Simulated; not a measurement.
# Sb_S in FeAsS (P2_1/c), charge −1, part 2 of 2

How does the lattice of FeAsS (P2_1/c) respond to Sb_S at charge −1, and which states lie at the filling edge? The model is a cell of 24 host atoms with 1 S taken out and 1 Sb put in.

Plane-wave PAW DFT, LDA; relaxation and single points of a defect supercell at fixed charge in a uniform background.

So far: Starting point; Relaxing the atoms, LDA.

## 3. Levels and charges at this geometry

Level of this step: plane-wave PAW DFT, LDA; single point of a charged defect supercell on the structure relaxed with LDA; PAW set soft_1.

The relaxed structure is kept and the sampling changed to a 2×2×2 shifted mesh. This run also reports how far each state near the gap is spread.

The sampling is now a 2×2×2 shifted mesh.

File qm1.point/input.yaml:

```yaml
crystal:
  checkpoint: "../qm1.relax.run"
  host: checkpoint
total_charge: -1
basis:
  ecutwfc: 420
  xc_grid: 2
hamiltonian:
  xc: lda
  pseudopotentials: { kind: paw, paw: { folder: soft_1 }, xc_functional: pbe }
kpoints:
  mp_grid: { grid: [2, 2, 2], shift: [0.5, 0.5, 0.5] }
scf:
  occupations: { method: fermi_dirac, width: 0.01 }
  max_iter: 60
output:
  forces: true
  eigenvalues: true
  charged_corrections:
    epsilon: [[21.97, 0.0, -0.06], [0.0, 24.24, 0.0], [-0.06, 0.0, 22.15]]
    static_epsilon: [[32.93, 0.0, -0.44], [0.0, 35.91, 0.0], [-0.44, 0.0, 34.34]]
    defect_position: [0.518712, 0.804266, 0.347379]
  eigenstates: { localisation: true }
  populations: true
  band_densities: [{ bands: [v1, v1] }, { bands: [c1, c1] }]
  write_density: true
  write_potential: true
  volumetric_format: npy
checkpoint:
  write: "../qm1.point.run"
  compress: false
  write_wavefunctions: false
  write_every: 100000
```

Run with:

```bash
> dft run input.yaml --threads 4 --pin off --max-ram 15073MiB --backend cpu --events-out ev --progress --plain --runs-dir out
```

Numbers of over 12 decimals in the logs are rounded to 6 here.

The log of the run:

```text
[...]
crystal.checkpoint: the structure is that of <dir>, a `relax` run, at its step 6: its result, under lda at a charge of -1 e; 24 atoms read, 0 with a starting moment; no density is read with it (checkpoint.read); crystal.structure_sha256 for this input is
[...]
Crystal: 24 atoms, lattice volume = 324.920 Å³
Basis set: ecut = 420 eV, 6375 PW (Γ), exchange–correlation on 108×90×108 points (8 copies of the dense FFT grid, shifted against one another)
Bands: 184, of which v1, the nominal top of the filled ones, is band 153 counted from 1 (152 counted from 0)
Symmetry: 1 space group operations
[...]
k-points: 4 of 8 (time reversal used)
[...]
SCF iter   1: F=—  HF=-86001.618524 eV  |F-HF|=—  |Δ(HF+E_count)|=         —  Δρ=2.29e-1  dr2=2.40e2  ethr=3.10e-3  ⟨swp⟩=6.8  Hψ=2911  notcnv=0  defer=1
[...]
SCF iter  12: F=-85970.122349 eV  HF=-85970.122349 eV  |F-HF|=8.85e-9  |Δ(HF+E_count)|=   2.36e-8  Δρ=1.17e-6  dr2=4.20e-9  ethr=3.27e-11  ⟨swp⟩=8.0  Hψ=4908  notcnv=0
SCF 1 converged in 12 iterations: F = -85970.122349 eV  dr2 = 4.20e-9
[...]
SCF converged after 12 iterations
Free energy (F): -85970.122349 eV
[...]
Internal energy: -85970.122349 eV  (E = F + TS)
E sigma→0 (E₀):  -85970.122349 eV
Fermi energy:    15.309560 eV
[...]
--- Forces (eV/Å), atoms counted from 1 ---
  atom   1  Fe     0.10473009     0.00835682    -0.01331996
  atom   2  Fe     0.03654151     0.16979818     0.08830826
  [... 3 atoms left out ...]
  atom   6  Fe     0.10777547     0.06121790     0.19339939
  [... 1 atom left out ...]
  atom   8  Fe    -0.11932950    -0.05127040    -0.00154801
  atom   9  As     0.10420875    -0.12518345     0.30260304
  [... 1 atom left out ...]
  atom  11  As     0.25551003     0.10025754     0.19694401
  [... 2 atoms left out ...]
  atom  14  As    -0.21966046    -0.04861549    -0.25295037
  [... 4 atoms left out ...]
  atom  19  S      0.16147615    -0.02094155     0.37353780
  atom  20  S      0.11495288    -0.00812292     0.34432974
  [... 1 atom left out ...]
  atom  22  S     -0.14563280     0.00949100    -0.34797750
  [... 1 atom left out ...]
  atom  24  Sb    -0.48361545    -0.03622100    -0.10763072
  max |Σ_I F_I| component: 6.23e-6 eV/Å
[...]
F Makov-Payne    = n/a  (the rows are of the electrons' constant alone; dft place-levels tells what screens the charge)
[...]
--- Band table (eV) ---
[...]
[... further k-points left out ...]
--- Löwdin populations: 24 sites ---
  site symbol       q [e]
     0     Fe     15.7892
     1     Fe     15.7359
  [... 3 atoms left out ...]
     5     Fe     15.7948
  [... 1 atom left out ...]
     7     Fe     15.7962
     8     As     15.0889
  [... 1 atom left out ...]
    10     As     15.1848
  [... 2 atoms left out ...]
    13     As     15.0889
  [... 4 atoms left out ...]
    18      S      5.9723
    19      S      5.9722
  [... 1 atom left out ...]
    21      S      5.9713
  [... 1 atom left out ...]
    23     Sb     14.7574
  spilling = 0.008724 (of n_electrons = 306.000000)
--- Band densities, each state counted as filled ---
  window                                       electrons  max residual (eV)  cut levels
  bands: [v1, v1]                               2.000000             2.4e-9           0
  bands: [c1, c1]                               2.000000             4.7e-4           0
```

Elapsed: 36 s, on 4 threads of Arm Neoverse N1, shared host; peak memory 1.4 GiB; 2.3 min of CPU time.

Reading the cycles: dr2 is the Hartree energy of the density residual (eV), the measure of convergence; HF is the Harris–Foulkes estimate of the energy, which meets the free energy F at convergence.

Under LDA at a 2×2×2 shifted mesh the largest force component on this structure is 0.52 eV/Å, so it isn't at rest in these settings.

From eigenstates.tsv, first k-point; energies on the run's zero. The participation number counts the atoms that a state is spread over, of 24; bands count from 0.

| spin | band | energy (eV) | occupation | participation | largest share on | share |
| --- | --- | --- | --- | --- | --- | --- |
| both | 147 | 14.275 | 2.00 | 11.1 | Fe3 | 0.17 |
| both | 148 | 14.414 | 2.00 | 11.8 | Fe5 | 0.14 |
| both | 149 | 14.495 | 2.00 | 9.6 | Fe5 | 0.19 |
| both | 150 | 14.566 | 2.00 | 12.2 | Fe6 | 0.13 |
| both | 151 | 14.616 | 2.00 | 11.1 | Fe8 | 0.16 |
| both | 152 | 14.781 | 2.00 | 12.8 | Fe1 | 0.17 |
| both | 153 | 15.661 | 0.00 | 11.3 | Fe2 | 0.15 |
| both | 154 | 15.803 | 0.00 | 13.9 | Fe3 | 0.11 |
| both | 155 | 15.938 | 0.00 | 14.4 | Fe5 | 0.11 |
| both | 156 | 16.000 | 0.00 | 13.1 | Fe1 | 0.14 |
| both | 157 | 16.064 | 0.00 | 13.9 | Fe5 | 0.14 |

Under LDA at the first k-point of a 2×2×2 shifted mesh, the highest filled state is spread over 13 of 24 atoms, and the lowest empty one, 0.88 eV above it, is spread over 11 of 24 atoms.

Valence electrons by atom (Löwdin), nearest atoms first, with the excess over far atoms of the same element, which can also hold differences between inequivalent host sites (the log counts sites from 0):

| atom | distance from the centre (Å) | electrons | excess |
| --- | --- | --- | --- |
| Sb24 | 0.14 | 14.757 | - |
| Fe6 | 2.26 | 15.795 | 0.061 |
| Fe8 | 2.28 | 15.796 | 0.062 |
| Fe1 | 2.32 | 15.789 | 0.056 |
| As11 | 2.57 | 15.185 | 0.122 |
| As14 | 2.98 | 15.089 | 0.026 |
| As9 | 3.00 | 15.089 | 0.026 |
| S20 | 3.09 | 5.972 | -0.017 |

Smooth density of the highest filled band in the ac plane at fractional y = 0.804, through the centre, with atoms of As and S and Sb within 0.45 Å of it.

Ten steps, logarithmic in the rise over the least value, from '0' (-0.001 Å⁻³) to '9' (0.068 Å⁻³), each cell a mean:
```
4432234323443332221234
4432222222333333322234
3333222222222334432223
2122222333222233333223
3232223444322222233223
3332223444322222222222
2222223343322222222222
2222222345532234432332
3222222356654234532444
4322222356765334530355
4433223356676534543355
3444334554556654443334
3455356665676655543222
2355468887676565555322
2345479988665554465432
2234448987766654455433
3323325666666554334444
4432222344444443223444
4433223332223333223444
3332334333322222222344
4322334334433222212344
```
Columns run along a (7.9 Å), rows up along c (7.9 Å). Atoms in or near the plane, at fractional coordinates: As at (0.05, 0.82), As at (0.82, 0.54), S at (0.34, 0.02), Sb at (0.51, 0.36).

Smooth density of the lowest empty band in the ac plane at fractional y = 0.804, through the centre, with atoms of As and S and Sb within 0.45 Å of it.

Values in units of 1e-2 Å⁻³, 11 rows by 16 columns, each cell a mean:
```
0.1 0.1 0.0 0.1 0.3 0.8 0.7 0.2 0.1 0.4 0.6 0.4 0.1 0.0 0.0 0.1
0.1 0.1 0.1 0.0 0.1 0.1 0.2 0.1 0.1 0.2 0.3 0.2 0.1 0.1 0.1 0.1
0.1 0.2 0.2 0.1 0.1 0.1 0.1 0.1 0.0 0.1 0.0 0.0 0.2 0.1 0.0 0.0
0.2 0.3 0.2 0.1 0.0 0.1 0.2 0.1 0.0 0.1 0.2 0.3 0.3 0.2 0.1 0.1
0.5 0.7 0.5 0.2 0.1 0.1 0.1 0.1 0.1 0.1 0.3 0.7 0.5 0.1 0.3 0.3
0.5 1.2 1.2 0.4 0.1 0.0 0.0 0.0 0.1 0.2 0.2 0.3 0.3 0.2 0.1 0.2
0.1 0.2 0.4 0.2 0.1 0.1 0.1 0.1 0.2 0.1 0.1 0.2 0.2 0.2 0.1 0.1
0.0 0.0 0.2 0.7 0.9 0.2 0.1 0.1 0.1 0.1 0.1 0.4 0.9 0.4 0.1 0.1
0.1 0.0 0.0 0.3 0.9 0.4 0.1 0.1 0.1 0.1 0.1 0.1 0.5 0.4 0.1 0.1
0.2 0.1 0.0 0.1 0.1 0.2 0.4 0.2 0.1 0.1 0.1 0.1 0.0 0.0 0.1 0.2
0.1 0.1 0.1 0.2 0.6 0.7 0.6 0.5 0.2 0.3 0.3 0.2 0.0 0.0 0.1 0.1
```
Columns run along a (7.9 Å), rows up along c (7.9 Å). Atoms in or near the plane, at fractional coordinates: As at (0.05, 0.82), As at (0.82, 0.54), S at (0.34, 0.02), Sb at (0.51, 0.36).

Electrostatic potential energy in the ac plane at fractional y = 0.804, through the centre, with atoms of As and S and Sb within 0.45 Å of it. With pseudopotentials it is smooth inside the atoms' cores, unlike the true potential.

Ten even steps from '_' (-25 eV) to '@' (18 eV), each cell a mean:
```
####%%@@@@@@**..__..**%%**==++++##@@@@@@@@##
++++**%%@@@@@@##****%%%%**++++++**%%@@@@##++
@@@@****%%@@@@@@@@@@@@@@%%**++++**%%@@@@##++
@@@@@@++##@@@@@@@@@@@@@@@@%%######%%@@@@##++
**%%%%++##@@@@%%##%%@@@@@@@@@@@@@@@@@@@@%%**
**++++**%%@@%%##++**##@@@@@@@@@@@@@@@@@@@@%%
@@%%##%%@@@@@@##++++++%%@@@@@@@@######%%@@@@
@@@@@@@@@@@@@@%%**++++%%@@@@@@##++++++**%%@@
@@@@@@@@@@@@@@@@%%####%%@@@@@@**++@@@@##++%%
%%%%##%%@@@@@@@@%%%%%%%%@@@@@@##++@@@@@@++##
%%**++**%%@@@@@@%%++====##%%@@%%****%%%%++##
%%**====##@@@@%%**..____..**%%@@%%**++++**%%
@@%%****##%%%%%%++..______::##@@@@%%%%%%%%@@
@@@@%%%%##**##%%##::______..++%%%%%%%%@@@@@@
@@@@@@@@##++++##%%++..____..**%%##**##%%@@@@
@@@@@@@@%%##**##%%%%**----++##%%%%**##%%%%@@
%%@@@@@@@@%%%%%%@@@@@@%%%%%%@@@@@@%%####****
++%%@@@@@@%%####%%@@@@@@@@@@@@@@@@@@%%**--::
--##@@@@@@##::..--**@@@@@@@@@@@@@@@@@@##--..
++##@@@@@@**______::##@@@@%%%%@@@@@@@@%%**==
%%%%@@@@@@##..______**%%##++++##@@@@@@@@%%%%
```
Columns run along a (7.9 Å; values clipped at the 3rd and 97th percentile), rows up along c (7.9 Å). Atoms in or near the plane, at fractional coordinates: As at (0.05, 0.82), As at (0.82, 0.54), S at (0.34, 0.02), Sb at (0.51, 0.36).

## 4. A series in cutoff

qm1.s0/input.yaml, as its differences from qm1.point/input.yaml of step 3:

```diff
@@ -5,3 +5,3 @@
 basis:
-  ecutwfc: 420
+  ecutwfc: 200
   xc_grid: 2
@@ -22,10 +22,4 @@
     defect_position: [0.518712, 0.804266, 0.347379]
-  eigenstates: { localisation: true }
-  populations: true
-  band_densities: [{ bands: [v1, v1] }, { bands: [c1, c1] }]
-  write_density: true
-  write_potential: true
-  volumetric_format: npy
 checkpoint:
-  write: "../qm1.point.run"
+  write: "../qm1.s0.run"
   compress: false
```

Single points on the same structure, on Arm Neoverse N1, shared host:

| setting | threads | energy less the last (eV) | largest force (eV/Å) | SCF cycles | time | peak memory (GiB) |
| --- | --- | --- | --- | --- | --- | --- |
| 200 | 4 | 148.6926 | 1.269 | 11 | 11 s | 0.72 |
| 300 | 4 | 3.4550 | 0.495 | 11 | 18 s | 0.96 |
| 520 | 4 | 0.0152 | 0.516 | 12 | 40 s | 1.7 |
| 600 | 4 | 0.0080 | 0.516 | 12 | 45 s | 2.0 |
| 700 | 4 | 0.0016 | 0.516 | 12 | 57 s | 2.4 |
| 800 | 4 | 0.0000 | 0.516 | 11 | 66 s | 2.9 |

From the caveats of place-levels on the LDA run of this state at a 2×2×2 shifted mesh, each cut to its opening words:

- charge −1: how wide its charge is, is not read beside other atoms or cores, and a band state would take no correction
- charge −1: its alignment with the host at atomic sites is doubtful: the mean over the far sites moves by -0.1066 eV from their farther parts to their nearer, more than [...]
- charge −1: its displacements don't fall off away from the defect: farther atoms stand 0.029 Å off the host's places

## 5. Outcome

```json
{"charge": "−1", "total moment": "none, the run has no spin polarisation", "energy gained in the first finished relaxation of this state as set up": "1.93 eV, from the randomly displaced start", "largest displacement from the ideal sites": "0.20 Å", "neighbours of Sb24": "Fe 2.31, Fe 2.32, Fe 2.38, As 2.46, As 2.90, As 3.05, S 3.09 Å", "move of Sb24 off its site": "0.14 Å", "highest filled state at the first k-point": "spread over 13 of 24 atoms", "lowest empty state at the first k-point": "0.88 eV above it, spread over 11 of 24 atoms"}
```

What this shows: At charge −1 the cell relaxes by 1.93 eV from its start (a figure that depends in part on that start) in its first finished relaxation; after the last one (LDA) atoms stand up to 0.20 Å from the ideal sites; at the first k-point the highest filled state is spread over 13 of 24 atoms and the lowest empty one lies 0.88 eV above it. place-levels (LDA) holds charge −1 at 0 μB (lowest) and 2 μB (0.59 eV over the lowest), and puts (0/−1) at 0.12 eV above the valence top, with a gap of 0.79 eV. The energy fell by 1.928 eV from the randomly displaced start; against the sites as typed, As11 ends farthest off, by 0.20 Å, once the mean shift is taken out. Against a neutral run at the same places, place-levels reads the difference in charge as wide (3.16 Å where it is widest against the cell, wide from 1.24 Å); the carrier so read can be that of either run. Limits: the images are only 6.3 Å apart; LDA makes the gap too small and tends to spread out bound carriers; spin–orbit coupling, which can matter with heavy atoms, is left out; force components of up to 0.52 eV/Å remain in a run at the final settings.

[Logs are printed without paths, hosts, clocks, repeated set-up lines and the standing remarks that a program may print on its own settings, such as how far it seeks lower states.]

[Hosts, paths, dates, database ids (printed as entryN), source tags and the programs' standing remarks are cut or masked in the printed files.]

[A defect's name tells the site on which it was built; relaxed atoms can leave that site.]

[For some hosts the program warned that the k-mesh of the response run may be too coarse for force constants and the static dielectric constant; such warnings are not shown here.]
